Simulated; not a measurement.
All by the program, r2SCAN, independent particles, without spin-orbit coupling, without spin polarisation; meshes and broadenings differ.

Q: Order these by electronic dielectric constant ε∞ (mean of the axes), highest first.
A. Li2SiPbS4 (I-42m), 20.2 Å³ an atom
B. TePb (Fm-3m), 33.7 Å³ an atom
C. CsPbCl3 (Pm-3m), 35.2 Å³ an atom
D. BaTe (Fm-3m), 39.7 Å³ an atom

A: B (23.46), A (6.71), D (6.04), C (3.87).

For reference: TePb, least direct gap 1.02 eV, ε∞ = 23.46 along the first axis, strongest peak along the first axis at 2.21 eV; Li2SiPbS4, least direct gap 2.82 eV, ε∞ = 6.69 along the first axis, strongest peak along the first axis at 3.81 eV; BaTe, least direct gap 2.13 eV, ε∞ = 6.04 along the first axis, strongest peak along the first axis at 5.62 eV; CsPbCl3, least direct gap 2.29 eV, ε∞ = 3.87 along the first axis, strongest peak along the first axis at 15.18 eV.

Measured cost of this study's runs, whether or not they are used above, on shared hosts:

| run | level | formula | atoms | k-mesh | cutoff | dense mesh | hardware | wall time |
| --- | --- | --- | --- | --- | --- | --- | --- | --- |
| SCF and bands | PBE | TePb | 2 | 6×6×6 | 420 eV | – | 4 threads of AMD EPYC 9R14 (Zen 4) | 0.78 s |
| SCF and optical response | r2SCAN | TePb | 2 | 6×6×6 | 500 eV | 8×8×8 | 4 threads of AMD EPYC 9R14 (Zen 4) | 22 s |
| SCF and bands | PBE | Li2SiPbS4 | 8 | 5×5×5 | 420 eV | – | 4 threads of Arm Neoverse V2 | 6.6 s |
| SCF and optical response | r2SCAN | Li2SiPbS4 | 8 | 5×5×5 | 500 eV | 6×6×6 | 4 threads of Arm Neoverse V2 | 92 s |
| SCF and bands | PBE | BaTe | 2 | 6×6×6 | 420 eV | – | 4 threads of Intel Xeon 6975P-C (Granite Rapids) | 2 s |
| SCF and optical response | r2SCAN | BaTe | 2 | 6×6×6 | 500 eV | 8×8×8 | 4 threads of Intel Xeon 6975P-C (Granite Rapids) | 9.3 s |
| SCF and bands | PBE | CsPbCl3 | 5 | 4×4×4 | 420 eV | – | 4 threads of Arm Neoverse V1 | 3.2 s |
| SCF and optical response | r2SCAN | CsPbCl3 | 5 | 4×4×4 | 500 eV | 4×4×4 | 4 threads of Arm Neoverse V1 | 34 s |
